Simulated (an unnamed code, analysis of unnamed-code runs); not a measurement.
# V_O in MgO (Fm-3m), charge +2, part 2 of 2

Aim: the structure, spin and electronic states of V_O in MgO (Fm-3m) with charge +2. The model is a cell of 54 host atoms with 1 O taken out.

unnamed code; plane-wave PAW DFT, PBEsol; relaxation and single points of a defect supercell at fixed charge in a uniform background.

So far: Starting point; Relaxing the atoms, PBEsol.

## (3) Single point

Level of this step: plane-wave PAW DFT, PBEsol; single point of a charged defect supercell on the structure relaxed with PBEsol; PAW set soft_1 (unnamed code).

The relaxed structure is kept and the sampling changed to a 2×2×2 shifted mesh. This run also reports how far each state near the gap is spread.

The sampling is now a 2×2×2 shifted mesh.

Contents of qp2.point/input.yaml:

```yaml
crystal:
  checkpoint: "../qp2.relax_smeared.run"
  host: checkpoint
total_charge: 2
basis:
  ecutwfc: 420
  xc_grid: 2
hamiltonian:
  xc: pbesol
  pseudopotentials: { kind: paw, paw: { folder: soft_1 }, xc_functional: pbe }
kpoints:
  mp_grid: { grid: [2, 2, 2], shift: [0.5, 0.5, 0.5] }
scf:
  occupations: { method: fermi_dirac, width: 0.01 }
  max_iter: 100
output:
  forces: true
  eigenvalues: true
  charged_corrections:
    epsilon: 3.24
    static_epsilon: 10.37
    defect_position: [0.5, 0.5, 0.5]
  eigenstates: { localisation: true }
  populations: true
  band_densities: [{ bands: [v1, v1] }, { bands: [c1, c1] }]
  write_density: true
  write_potential: true
  volumetric_format: npy
checkpoint:
  read: "../qp2.relax_smeared.run"
  write: "../qp2.point.run"
  compress: false
  write_wavefunctions: false
  write_every: 100000
```

Command:

```
$ dft run input.yaml --threads 4 --pin off --max-ram 11304MiB --backend cpu --events-out ev --progress --plain --runs-dir out
```

Numbers of over 12 decimals in the logs are rounded to 6 here.

The program printed:

```text
[...]
Warning: the atoms were moved onto the symmetric positions of the space group found under crystal.symmetry.tolerance 1.0e-5 (fractional; [...]
Warning: at least one further symmetry operation maps every atom of the structure, as the run holds it, onto an atom to within 2.65e-5 (fractional), and is not used: no operation is sought that the atoms, as the run holds them, miss by more than 2.00e-5, [...]
Warning: 8 further operations each map every atom onto an atom to within the bar at which the run's group was sought, crystal.symmetry.tolerance = 1.0e-5 (fractional) or twice it, and were not used: together with those that the run uses (4 unitary) they do [...]
Warning: crystal.symmetry: narrowed to the stabiliser of the k-point mesh — unitary ops 4 → 2; [...]
Warning: checkpoint.read: the run can stay near the saved state's solution: 52 site(s) moved relative to the saved geometry (max |Δs| = 7.612e-6 fractional); [...]
crystal.checkpoint: the structure is that of <dir>, a `relax` run, at its step 5: its result, under pbesol at a charge of 2 e; 53 atoms read, 0 with a starting moment; crystal.structure_sha256 for this input is
[...]
Crystal: 53 atoms, lattice volume = 505.423 Å³
Basis set: ecut = 420 eV, 9841 PW (Γ), exchange–correlation on 120×120×120 points (8 copies of the dense FFT grid, shifted against one another)
Bands: 265, of which v1, the nominal top of the filled ones, is band 212 counted from 1 (211 counted from 0)
Symmetry: 2 space group operations
k-points: 3 of 8 (time reversal used)
[...]
iter 1 solved again at ethr=2.97e-5 eV; its pass at ethr=3.10e-3 eV (dr2=1.26e-1 eV) is discarded
[...]
SCF iter   8: F=-66304.044331 eV  HF=-66304.044331 eV  |F-HF|=1.19e-8  |Δ(HF+E_count)|=   3.03e-8  Δρ=3.10e-6  dr2=2.30e-8  ethr=2.36e-11  ⟨swp⟩=11.7  Hψ=5254  notcnv=0
SCF 1 converged in 8 iterations: F = -66304.044331 eV  dr2 = 2.30e-8
[...]
SCF converged after 8 iterations
Free energy (F): -66304.044331 eV
[...]
Internal energy: -66304.044331 eV  (E = F + TS)
E sigma→0 (E₀):  -66304.044331 eV
Fermi energy:    8.966292 eV
[...]
--- Forces (eV/Å), atoms counted from 1 ---
  atom   1  Mg     0.00000000    -0.00023213     0.00023213
  atom   2  O     -0.00050705    -0.00037972    -0.00058252
  [... 9 atoms left out ...]
  atom  12  O      0.03039993    -0.00025798    -0.03041228
  [... 15 atoms left out ...]
  atom  28  Mg     0.00031109     0.00017750     0.11292983
  atom  29  O      0.03052036     0.03053274     0.00088734
  [... 2 atoms left out ...]
  atom  32  Mg     0.00031009     0.11235480     0.00050971
  atom  33  O      0.02984570     0.00051790     0.02983173
  atom  34  Mg    -0.11269822    -0.00013336    -0.00048786
  [... 9 atoms left out ...]
  atom  44  Mg     0.11269822     0.00048786     0.00013336
  atom  45  O      0.00062968     0.03024406     0.03016520
  atom  46  Mg    -0.00031109    -0.11292983    -0.00017750
  [... 3 atoms left out ...]
  atom  50  Mg    -0.00031009    -0.00050971    -0.11235480
  [... 3 atoms left out ...]
  max |Σ_I F_I| component: 2.45e-7 eV/Å
--- Charged-cell corrections in eV (Makov–Payne, q = +2.000 e, ε = 3.240 of the electrons, 10.370 with the ions) ---
[...]
E_corr1          = +3.222983  (monopole, q²α_M/2εL)
  F Makov-Payne    = n/a  (the rows are of the electrons' constant alone; dft place-levels tells what screens the charge)
[...]
--- Band table (eV) ---
[...]
[... further k-points left out ...]
--- Löwdin populations: 53 sites ---
  site symbol       q [e]
     0     Mg      8.4521
     1      O      7.3648
  [... 9 atoms left out ...]
    11      O      7.3511
  [... 15 atoms left out ...]
    27     Mg      8.4823
    28      O      7.3510
  [... 2 atoms left out ...]
    31     Mg      8.4823
    32      O      7.3510
    33     Mg      8.4823
  [... 9 atoms left out ...]
    43     Mg      8.4823
    44      O      7.3510
    45     Mg      8.4823
  [... 3 atoms left out ...]
    49     Mg      8.4823
  [... 3 atoms left out ...]
  spilling = 0.009129 (of n_electrons = 424.000000)
--- Band densities, each state counted as filled ---
  window                                       electrons  max residual (eV)  cut levels
  bands: [v1, v1]                               2.000000             3.2e-9           1
  bands: [c1, c1]                               2.000000             4.9e-4           0
```

Elapsed: 33 s, on 4 threads of Arm Neoverse V1, shared host; peak memory 2 GiB.

Reading the cycles: dr2 is the Hartree energy of the density residual (eV), the measure of convergence; HF is the Harris–Foulkes estimate of the energy, which meets the free energy F at convergence.

Under PBEsol at a 2×2×2 shifted mesh the largest force component on this structure is 0.11 eV/Å, so it isn't at rest in these settings.

States next to the filling edge at the first k-point, on the run's own zero (eigenstates.tsv). The participation number counts the atoms that a state is spread over, of 53; bands count from 0.

```tsv
spin	band	energy (eV)	occupation	participation	largest share on	share
both	206	7.298	2.00	23.2	O2	0.08
both	207	7.298	2.00	23.2	O2	0.08
both	208	7.431	2.00	27.1	O4	0.05
both	209	7.431	2.00	27.1	O20	0.05
both	210	7.689	2.00	27.0	O20	0.05
both	211	7.689	2.00	27.0	O4	0.05
both	212	10.236	0.00	14.6	Mg28	0.10
both	213	13.258	0.00	51.8	Mg28	0.02
both	214	14.446	0.00	37.9	Mg28	0.05
both	215	14.826	0.00	23.1	Mg28	0.08
both	216	14.826	0.00	23.1	Mg34	0.09
```

Under PBEsol at the first k-point of a 2×2×2 shifted mesh, the highest filled state is spread over 27 of 53 atoms, and the lowest empty one, 2.55 eV above it, is spread over 15 of 53 atoms.

Valence electrons by atom (Löwdin), nearest atoms first, with the excess over far atoms of the same element, which can also hold differences between inequivalent host sites (the log counts sites from 0):

```tsv
atom	distance from the centre (Å)	electrons	excess
Mg34	2.29	8.482	0.015
Mg46	2.29	8.482	0.015
Mg50	2.29	8.482	0.015
Mg28	2.30	8.482	0.015
Mg32	2.30	8.482	0.015
Mg44	2.30	8.482	0.015
O29	2.92	7.351	-0.021
O33	2.92	7.351	-0.021
```

Smooth density of the highest filled band in the ac plane at fractional y = 0.500, through the centre, with atoms of O within 0.45 Å of it.

Ten steps, logarithmic in the rise over the least value, from '_' (0.00 × 1e-2 Å⁻³) to '@' (9.18 × 1e-2 Å⁻³), each cell a mean:
```
____....__________....____________..::::::________
__..------::______::----..________::==++++--..____
__::==****==::____::++**++::..____::==##%%**--..__
__::==##@@##==..__..==##%%**==..__..--**@@@@**--..
__..--**%%%%++::____::==##%%**--..__..==##@@%%++::
____..--++**==--..____..::++++--..____..==****++::
______..::----::..________::--::..______..--==--::
__________......____________....____________......
__..::::..________________________..::::..________
__::==++--..______________________..--++==::______
__..==####--______________________..--**##==..____
____::**%%++::______________________..++%%##--____
______--####==..______________________..**%%**::__
______..==**++::______________________..--**++--..
________..----::________________________..----::..
__________......____________________________....__
..::::::..________..::..__________..::::..________
..--++++--..______::====::________..--====--..____
..--**%%##==::____::++##**--::____..==**##**==..__
__::++%%@@##==..__..==##%%##++::__..--**@@%%**--__
__..--**@@%%**--____..--++##**--..__::==####**--..
____..--++##++--..______..==++--..____::==++==--..
______..::====::..________..::::..______..::::::..
__________......__________________________________
```
Columns run along a (8.9 Å), rows up along c (8.9 Å). Atoms in or near the plane, at fractional coordinates: O at (0.17, 0.17), O at (0.17, 0.50), O at (0.17, 0.83), O at (0.50, 0.17), O at (0.50, 0.83), O at (0.83, 0.17), O at (0.83, 0.50), O at (0.83, 0.83).

Smooth density of the lowest empty band in the ac plane at fractional y = 0.500, through the centre, with atoms of O within 0.45 Å of it.

Ten even steps from '_' (0.00 Å⁻³) to '@' (0.15 Å⁻³), each cell a mean:
```
__________________________________________________
__________________________________________________
____..::________________::..______________________
______::::..__________..--::______________________
________--**::________::**--______________________
________..--..__________::--______________________
__________________....____________________________
________________..::::::..________________________
______________..::==++++==--..____________________
______________..--++######++--..__________________
________....____::++##@@@@%%**--..____::__________
____..--==**..__::==##@@@@@@%%++::____==++--::____
______....==::__..--++%%@@@@%%**--..__..==::..____
__________________..--++##%%%%**==::______________
____________________..--++****++==::______________
______________________..::--==--::..______________
__________________________........________________
______________________....____________....________
______________________::++--__________==++________
________________________====__________::==::______
________________________::::______________::::____
________________________....________________..____
__________________________________________________
__________________________________________________
```
Columns run along a (8.9 Å), rows up along c (8.9 Å). Atoms in or near the plane, at fractional coordinates: O at (0.17, 0.17), O at (0.17, 0.50), O at (0.17, 0.83), O at (0.50, 0.17), O at (0.50, 0.83), O at (0.83, 0.17), O at (0.83, 0.50), O at (0.83, 0.83).

Valence density in the ac plane at fractional y = 0.500, through the centre, with atoms of O within 0.45 Å of it. It is the smooth field of the valence electrons, not physical close to the nuclei.

Values in e/Å³, 13 rows by 16 columns, each cell a mean:
```
0.2 0.4 0.5 0.2 0.1 0.1 0.3 0.5 0.3 0.1 0.1 0.3 0.6 0.4 0.2 0.1
0.2 1.2 4.0 2.2 0.3 0.2 0.8 3.6 2.9 0.5 0.1 0.4 2.7 4.4 1.2 0.2
0.1 0.6 3.7 4.7 1.0 0.2 0.4 2.7 5.2 1.6 0.2 0.2 1.3 4.6 2.8 0.4
0.1 0.1 0.4 0.8 0.5 0.2 0.1 0.3 0.8 0.7 0.2 0.1 0.2 0.5 0.7 0.3
0.1 0.3 0.3 0.2 0.1 0.1 0.0 0.0 0.1 0.1 0.1 0.2 0.3 0.2 0.1 0.1
0.2 1.1 2.8 1.3 0.2 0.1 0.0 0.0 0.0 0.0 0.1 0.5 2.2 2.2 0.5 0.1
0.1 0.8 4.8 4.9 0.9 0.1 0.0 0.0 0.0 0.0 0.1 0.3 2.6 6.1 2.3 0.3
0.1 0.2 0.7 1.5 0.7 0.2 0.1 0.0 0.0 0.0 0.0 0.1 0.3 1.3 1.2 0.3
0.1 0.2 0.2 0.2 0.2 0.1 0.2 0.2 0.1 0.1 0.1 0.1 0.2 0.2 0.2 0.1
0.2 0.9 1.3 0.5 0.1 0.2 0.6 1.6 0.9 0.2 0.1 0.5 1.5 1.2 0.3 0.1
0.2 1.5 5.7 3.6 0.5 0.1 0.7 4.3 5.5 1.2 0.2 0.4 3.2 6.1 1.9 0.2
0.1 0.3 1.9 2.8 0.8 0.2 0.2 0.9 2.5 1.3 0.2 0.1 0.6 2.3 1.7 0.4
0.1 0.1 0.2 0.3 0.3 0.1 0.1 0.1 0.2 0.3 0.2 0.1 0.1 0.2 0.3 0.2
```
Columns run along a (8.9 Å), rows up along c (8.9 Å). Atoms in or near the plane, at fractional coordinates: O at (0.17, 0.17), O at (0.17, 0.50), O at (0.17, 0.83), O at (0.50, 0.17), O at (0.50, 0.83), O at (0.83, 0.17), O at (0.83, 0.50), O at (0.83, 0.83).

From the caveats of place-levels on the PBEsol run of this state at a 2×2×2 shifted mesh, each cut to its opening words:

- charge +2: it parts from the run that its charge is read beside by 2 carriers, of which the mean alone is read, by its potential at epsilon 3.24, taken for that of held [...]
- charge +2: its alignment with the host at atomic sites is doubtful: the cell is too small to show whether the defect's potential has decayed: take a larger one

## (4) What came out

| Property | Result |
| --- | --- |
| charge | +2 |
| total moment | none, the run has no spin polarisation |
| energy gained in the first finished relaxation of this state as set up | 2.72 eV, from the randomly displaced start |
| largest displacement from the ideal sites | 0.19 Å |
| atoms nearest to the centre | Mg 2.29, Mg 2.29, Mg 2.29, Mg 2.30, Mg 2.30, Mg 2.30 Å |
| correction by place-levels, image charge and alignment (PBEsol) | 0.65 eV |
| highest filled state at the first k-point | spread over 27 of 53 atoms |
| lowest empty state at the first k-point | 2.55 eV above it, spread over 15 of 53 atoms |

**Reading.** At charge +2 the cell relaxes by 2.72 eV from its start (a figure that depends in part on that start) in its first finished relaxation; after the last one (PBEsol) atoms stand up to 0.19 Å from the ideal sites; at the first k-point the highest filled state is spread over 27 of 53 atoms and the lowest empty one lies 2.55 eV above it. place-levels (PBEsol) holds charge +2 at 0 μB, and puts (+2/+1) at 1.47 eV above the valence top, with a gap of 4.62 eV. The energy fell by 2.723 eV from the randomly displaced start; against the sites as typed, Mg46 ends farthest off, by 0.19 Å, once the mean shift is taken out. Against a neutral run at the same places, place-levels reads the difference in charge as narrow (0.93 Å where it is widest against the cell, wide from 1.26 Å); the carrier so read can be that of either run. Keep in mind: the images are only 8.9 Å apart; PBEsol makes the gap too small and tends to spread out bound carriers; force components of up to 0.11 eV/Å remain in a run at the final settings.

[Logs are printed without paths, hosts, clocks, repeated set-up lines and the standing remarks that a program may print on its own settings, such as how far it seeks lower states.]

[Hosts, paths, dates, database ids (printed as entryN), source tags and the programs' standing remarks are cut or masked in the printed files.]

[A defect's name tells the site on which it was built; relaxed atoms can leave that site.]

[For some hosts the program warned that the k-mesh of the response run may be too coarse for force constants and the static dielectric constant; such warnings are not shown here.]
